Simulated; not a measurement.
## NaH: what the settings do to the optical spectrum

How far do the settings move the optical read-outs of NaH?

Program: an electronic-structure code. Level of theory: DFT, PBE, plane-wave PAW, default files, scalar-relativistic, independent-particle optical response without local fields. Results are calculated unless marked as measured.

### 1. The structure

It takes space group Fm-3m (No. 225, cubic). The conventional cell has a = 4.880 Å, b = 4.880 Å, c = 4.880 Å, α = 90.00°, β = 90.00°, γ = 90.00°. Nearest to Na lie 6 H at 2.44 Å. H has 6 Na at 2.44 Å nearest. Farther neighbours are not listed.

Structure file:

```cif
data_structure
_symmetry_space_group_name_H-M 'P 1'
_symmetry_Int_Tables_number 1
_cell_length_a 3.4507
_cell_length_b 3.4507
_cell_length_c 3.4507
_cell_angle_alpha 60.000
_cell_angle_beta 60.000
_cell_angle_gamma 60.000
_cell_volume 29.05
loop_
_atom_site_label
_atom_site_type_symbol
_atom_site_fract_x
_atom_site_fract_y
_atom_site_fract_z
_atom_site_occupancy
Na1 Na 0.00000 0.00000 0.00000 1
H2 H 0.50000 0.50000 0.50000 1
```

### 2. Spectrum

With the density converged, the vertical transitions are summed over the zone.

input.yaml reads:

```yaml
crystal:
  lattice:
    - [0.0, 2.44, 2.44]
    - [2.44, 0.0, 2.44]
    - [2.44, 2.44, 0.0]
  atoms:
    - { symbol: Na, position: [0.0, 0.0, 0.0] }
    - { symbol: H, position: [0.5, 0.5, 0.5] }
kpoints:
  mp_grid: { grid: [8, 8, 8] }
scf:
  occupations: { method: fixed }
hamiltonian:
  xc: pbe
  pseudopotentials: { kind: paw }
output:
  optics:
    e_range: [0, 20]
    de: 0.05
    sigma: 0.1
    nscf_kmesh: { grid: [11, 11, 11] }
    bands: auto
```

Launch:

```sh
dft run input.yaml --threads 2 --pin off --max-ram 5120MiB --backend cpu --events-out ev --progress --plain --runs-dir out
```

Numbers of over 12 decimals in the logs are rounded to 6 here.

What it wrote:

```text
[...]
Crystal: 2 atoms, lattice volume = 29.054 Å³
Basis set: ecut = 420 eV, 537 PW (Γ)
Bands: 9, of which v1, the nominal top of the filled ones, is band 5 counted from 1 (4 counted from 0)
[...]
Space group: Fm-3m (ITA 225), of the structure as read, at distance tolerance 3.1e-5 Å
k-points: 29 of 512
[...]
preconditioner: auto → none  [insulator: Δε(μ)=3.703 eV  Ē_g=10.924 eV  n_scr=8 (ndim 8)  ℏωp=9.7 eV  f_vac=0.000  ε∞_Penn≈1.8]
[...]
SCF 1 converged in 8 iterations: F = -1502.678791 eV  dr2 = 6.03e-13
[...]
SCF converged after 8 iterations
Free energy (F): -1502.678791 eV
[...]
Fermi energy:    0.679020 eV
[...]
(head of the table of spectra)
# eps_inf(xx yy zz) = 3.169444 3.169444 3.169444
# eps_inf_bands = all
# eps_inf_summed_bands(xx yy zz) = 3.148291 3.148291 3.148291
# eps_inf_completed(xx yy zz) = 3.169444 3.169444 3.169444
# k_sum = mesh_cells
# eps2_relative_error = 0.0016
# eps_inf_relative_error = 0.0039
# f_sum_n_eff(xx yy zz) = 4.672863 4.672863 4.672863 of n_electrons = 10.000000
# f_sum_n_eff_momentum_only(xx yy zz) = 2.919303 2.919303 2.919303
# n_bands = 26
# n_bands_set_by = photon_energy
# valid_up_to_ev = 40.285416
# evaluated_top_ev = 99.700000
# all_electron_strengths = true
# band_completion = completed
# lanczos_steps = 4
# wanted_up_to_ev = 28.320500
# change_inside_cells = 0.0001 (estimated)
```

Wall time 6.8 s (2 threads of Arm Neoverse V1, shared host); peak memory 0.55 GiB.

Numbers from this step:

| Quantity | Value |
| --- | --- |
| electronic dielectric constant ε∞, mean over x, y and z (by symmetry where fewer were run) | 3.169 |
| absorption onset, first axis (α over 10⁴ cm⁻¹, or the direct gap if that lies higher) | 4.655 eV |
| main peak of Im epsilon, first axis | 5.347 eV |
| centre of weight of the strongest loss peak in the window | 10.63 eV |
| least direct gap on the mesh | 4.655 eV |
| bands summed | 26 |
| spectra valid up to | 40.29 eV |
| program's estimate of the k-sum error in Im epsilon | 0.16 % |
| electrons in the f-sum | 4.673 |

The Im ε, any direction has structure finer than the step of the table below, so its rows give means over 1 eV, whole bins alone (the curve runs from 0 to 20 eV). Peaks (eV: height): 5.3: 13.1.

Im ε, any direction against photon energy; means over each step:

| photon energy (eV) | Im ε, any direction |
| --- | --- |
| 3 | 0 |
| 4 | 0.0177 |
| 5 | 8.30 |
| 6 | 5.29 |
| 7 | 2.16 |
| 8 | 1.11 |
| 9 | 0.795 |
| 10 | 0.582 |
| 11 | 0.464 |
| 12 | 0.325 |
| 13 | 0.252 |
| 14 | 0.214 |
| 15 | 0.157 |
| 16 | 0.0834 |
| 17 | 0.0962 |
| 18 | 0.0532 |
| 19 | 0.0526 |

### 3. Scissors of 0.8 eV

A scissors shift moves all empty bands up rigidly, as a cheap stand-in for the quasiparticle correction.

input.yaml: that of step 2 with these lines changed.

```diff
@@ -20,2 +20,3 @@
     sigma: 0.1
+    scissors: 0.8
     nscf_kmesh: { grid: [11, 11, 11] }
```

What it wrote:

```text
[...]
Crystal: 2 atoms, lattice volume = 29.054 Å³
Basis set: ecut = 420 eV, 537 PW (Γ)
Bands: 9, of which v1, the nominal top of the filled ones, is band 5 counted from 1 (4 counted from 0)
[...]
k-points: 29 of 512
[...]
SCF 1 converged in 8 iterations: F = -1502.678791 eV  dr2 = 6.03e-13
[...]
SCF converged after 8 iterations
Free energy (F): -1502.678791 eV
[...]
Fermi energy:    0.679020 eV
[...]
(head of the table of spectra)
# eps_inf(xx yy zz) = 2.917289 2.917289 2.917289
# eps_inf_bands = all
# eps_inf_summed_bands(xx yy zz) = 2.896324 2.896324 2.896324
# eps_inf_completed(xx yy zz) = 2.917289 2.917289 2.917289
# k_sum = mesh_cells
# eps2_relative_error = 0.0016
# eps_inf_relative_error = 0.0039
# f_sum_n_eff(xx yy zz) = 4.672863 4.672863 4.672863 of n_electrons = 10.000000
# f_sum_n_eff_momentum_only(xx yy zz) = 2.919303 2.919303 2.919303
# n_bands = 26
# n_bands_set_by = photon_energy
# valid_up_to_ev = 41.085416
# evaluated_top_ev = 100.500000
# all_electron_strengths = true
# band_completion = completed
# lanczos_steps = 4
# wanted_up_to_ev = 28.320500
# change_inside_cells = 0.0001 (estimated)
```

Run time: 7.1 s. Hardware: 2 threads; peak memory 0.55 GiB.

Numbers from this step:

```
electronic dielectric constant ε∞, mean over x, y and z (by symmetry where fewer were run) : 2.917
absorption onset, first axis (α over 10⁴ cm⁻¹, or the direct gap if that lies higher)      : 5.455 eV
main peak of Im epsilon, first axis                                                        : 6.147 eV
centre of weight of the strongest loss peak in the window                                  : 11.56 eV
least direct gap on the mesh                                                               : 5.455 eV
spectra valid up to                                                                        : 41.09 eV
```

The Im ε has structure finer than the step of the table below, so its rows give means over 1 eV, whole bins alone (the curve runs from 0 to 20 eV). Peaks (eV: height): base run 5.3: 13.1; scissors of 0.8 eV 6.2: 13.1.

The runs together. Im ε against photon energy; means over each step:

```
photon energy (eV)  base run  scissors of 0.8 eV
                 3         0                   0
                 4    0.0177                   0
                 5      8.30               0.456
                 6      5.29                9.73
                 7      2.16                3.98
                 8      1.11                1.88
                 9     0.795                1.01
                10     0.582               0.744
                11     0.464               0.557
                12     0.325               0.433
                13     0.252               0.307
                14     0.214               0.242
                15     0.157               0.208
                16    0.0834               0.139
                17    0.0962              0.0826
                18    0.0532              0.0892
                19    0.0526              0.0497
```

ε∞ goes from 3.17 to 2.92, the least direct gap goes from 4.66 to 5.46 eV, the onset goes from 4.66 to 5.46 eV and the main peak goes from 5.35 to 6.15 eV, at about the same cost.

### 4. Another setting tried

In this try the input is made faulty on purpose, to show what that does.

input.yaml, the sections that differ from step 3:

```yaml
scf:
  occupations: { method: fixed }
  max_iter: 60
output:
  optics:
    e_range: [0, 20]
    de: 0.05
    sigma: 0.1
    nscf_kmesh: { grid: [1, 1, 1] }
    bands: auto
    kdotp_interpolation: "off"
# crystal, kpoints, hamiltonian: as in step 3
```

What it wrote:

```text
[...]
Crystal: 2 atoms, lattice volume = 29.054 Å³
Basis set: ecut = 420 eV, 537 PW (Γ)
Bands: 9, of which v1, the nominal top of the filled ones, is band 5 counted from 1 (4 counted from 0)
Symmetry: 48 space group operations
[...]
k-points: 29 of 512
[...]
SCF iter   1: F=—  HF=-1502.678922 eV  |F-HF|=—  |Δ(HF+E_count)|=         —  Δρ=4.39e-4  dr2=3.95e-5  ethr=1.77e-3  ⟨swp⟩=4.5  Hψ=1488  notcnv=0  defer=49
[...]
SCF iter   8: F=-1502.678791 eV  HF=-1502.678791 eV  |F-HF|=6.82e-13  |Δ(HF+E_count)|=  1.14e-11  Δρ=4.97e-8  dr2=6.03e-13  ethr=1.00e-12  ⟨swp⟩=3.9  Hψ=978  notcnv=0
SCF 1 converged in 8 iterations: F = -1502.678791 eV  dr2 = 6.03e-13
[...]
NSCF: frozen V_eff on 1 k-points
[...]
output.optics: what the bands over the 21 summed would add to eps1, eps2 and the energy-loss function is held between a lower and an upper bound (8 Lanczos steps). eps1, eps2 and their loss function (loss_summed_bands) are given on every row as the summed bands alone make them. Along an axis, on a row where the two bounds hold the loss function to about 1 % of the greater of itself and 0.5 % of |1/eps|, its cell (loss_completed) is given, with the completed eps1 and eps2 that it is formed of (a cell that is left empty reads nan in the table and null in the record). The two bounds hold it so along every axis on all 401 rows up to 20.000 eV. [rest of the remark cut]
SCF converged after 8 iterations
Free energy (F): -1502.678791 eV
[...]
Internal energy: -1502.678791 eV  (E = F + TS)
E sigma→0 (E₀):  -1502.678791 eV
Fermi energy:    0.679020 eV
[...]
--- Band table (eV; the first three rows and the last of 29) ---
[...]
```

Wall time 2.7 s (2 threads); peak memory 0.24 GiB.

The run finished. A setting was moved off its sound value on purpose, so it serves as a test and not as the result.

The fault put into the input: one k-point with the interpolation off (output.optics.kdotp_interpolation = "off" and output.optics.nscf_kmesh.grid = [1, 1, 1]).

The base run's input doesn't have this fault.

ε∞ goes from 3.17 to 1.12 and the least direct gap goes from 4.66 to 13.7 eV, in 40 % of the base run's time.

The Im ε has structure finer than the step of the table below, so its rows give means over 1 eV, whole bins alone (the curve runs from 0 to 20 eV). Peaks (eV: height): sound run 5.3: 13.1; this run 19.7: 6.51.

The runs together. Table of Im ε by photon energy; means over each step:

```
photon energy (eV)  sound run  this run
                 3          0         0
                 4     0.0177         0
                 5       8.30         0
                 6       5.29         0
                 7       2.16         0
                 8       1.11         0
                 9      0.795         0
                10      0.582         0
                11      0.464         0
                12      0.325         0
                13      0.252         0
                14      0.214         0
                15      0.157         0
                16     0.0834         0
                17     0.0962         0
                18     0.0532         0
                19     0.0526   0.00411
```

### 5. Static response, LDA

Perturbation theory gives the static response with local fields and the functional's kernel, and it needs no empty bands.

This step: DFT, LDA, plane-wave PAW, default files, scalar-relativistic, static field response by perturbation theory with local fields.

input.yaml, the sections that differ from step 4:

```yaml
scf:
  occupations: { method: fixed }
hamiltonian:
  xc: lda
  pseudopotentials: { kind: paw }
dielectric: {}
# crystal, kpoints: as in step 4
# output: removed
```

What it wrote:

```text
[...]
Crystal: 2 atoms, lattice volume = 29.054 Å³
Basis set: ecut = 420 eV, 537 PW (Γ), exchange–correlation on 48×48×48 points (8 copies of the dense FFT grid, shifted against one another)
Bands: 9, of which v1, the nominal top of the filled ones, is band 5 counted from 1 (4 counted from 0)
[...]
k-points: 59 of 512 (irreducible under 8 space group operations, time reversal used)
[...]
SCF 1 converged in 7 iterations: F = -1482.657612 eV  dr2 = 9.46e-13
[...]
DFPT response loops at Γ: preconditioner auto → none (the input reference at scf.mixing.eps_inf says where Resta's filter doesn't serve); β = 0.50; Broyden in place of MSR1
[...]
Bands: 6, of which v1, the nominal top of the filled ones, is band 5 counted from 1 (4 counted from 0)
k-points: 60 of 512 (irreducible under 12 space group operations)
[...]
SCF 1 converged in 3 iterations: F = -1482.657743 eV  dr2 = 8.62e-9
[...]
SCF converged after 7 iterations
Free energy (F): -1482.657612 eV
[...]
Fermi energy:    0.569168 eV
[...]
ε∞ (high-frequency dielectric tensor):
[...]
solved inside a basis spanned on kpoints, on 8×8×8 k-points, its susceptibility summed on 12×12×12: ε∞ is read to err by 7.1e-3, Z* by 9.5e-3 e (field_mesh: kpoints solves on kpoints); Z* is corrected for what the basis lacks
```

The job ended after 6.7 s (2 threads; peak memory 0.32 GiB).

Numbers from this step:

* electronic dielectric constant ε∞, mean over x, y and z (by symmetry where fewer were run): 3.332

ε∞ with local fields:

```
3.33 0.00 0.00
0.00 3.33 0.00
0.00 0.00 3.33
```

Diagonal elements. Born, by row:

| atom | Z*xx (e) | Z*yy (e) | Z*zz (e) |
| --- | --- | --- | --- |
| Na1 | 0.982 | 0.982 | 0.982 |
| H2 | -0.982 | -0.982 | -0.982 |

The ε∞ with local fields is isotropic, 3.33.

### 6. Static response, r2SCAN

The geometry of step 5 again, with the functional and the cutoff changed.

This step: DFT, r2SCAN, plane-wave PAW, default files, scalar-relativistic, static field response by perturbation theory with local fields.

input.yaml: that of step 5 with these lines changed.

```diff
@@ -13,3 +13,3 @@
 hamiltonian:
-  xc: lda
+  xc: r2scan
   pseudopotentials: { kind: paw }
```

Total energies of two functionals don't compare. The cutoff isn't typed and follows the default for these files.

What it wrote:

```text
[...]
Crystal: 2 atoms, lattice volume = 29.054 Å³
Basis set: ecut = 500 eV, 725 PW (Γ), exchange–correlation on 108×108×108 points (64 copies of the dense FFT grid, shifted against one another)
Bands: 9, of which v1, the nominal top of the filled ones, is band 5 counted from 1 (4 counted from 0)
[...]
k-points: 59 of 512 (irreducible under 8 space group operations, time reversal used)
[...]
SCF 1 converged in 6 iterations: F = -1505.130632 eV  dr2 = 7.50e-11
[...]
SCF converged after 6 iterations
Free energy (F): -1505.130632 eV
[...]
Fermi energy:    0.359855 eV
[...]
ε∞ (high-frequency dielectric tensor):
[...]
```

Elapsed: 6 s, on 2 threads; peak memory 0.51 GiB.

Numbers from this step:

- electronic dielectric constant ε∞, mean over x, y and z (by symmetry where fewer were run): 2.865

ε∞ with local fields:

```
2.87 0.00 0.00
0.00 2.87 0.00
0.00 0.00 2.87
```

Diagonal elements. Born, by row:

| atom | Z*xx (e) | Z*yy (e) | Z*zz (e) |
| --- | --- | --- | --- |
| Na1 | 0.963 | 0.963 | 0.963 |
| H2 | -0.963 | -0.963 | -0.963 |

Against step 5 (now r2SCAN and cutoff 500 eV), the electronic dielectric constant ε∞, mean over x, y and z (by symmetry where fewer were run) goes from 3.33 to 2.87.

(Continued in part 2 of 2.)

[Logs are printed without paths, hosts, clocks, repeated set-up lines and the standing remarks that a program may print on its own settings, such as how far it seeks lower states.]

[Hosts, paths, dates, database ids (printed as entryN), source tags and the programs' standing remarks are cut or masked in the printed files.]
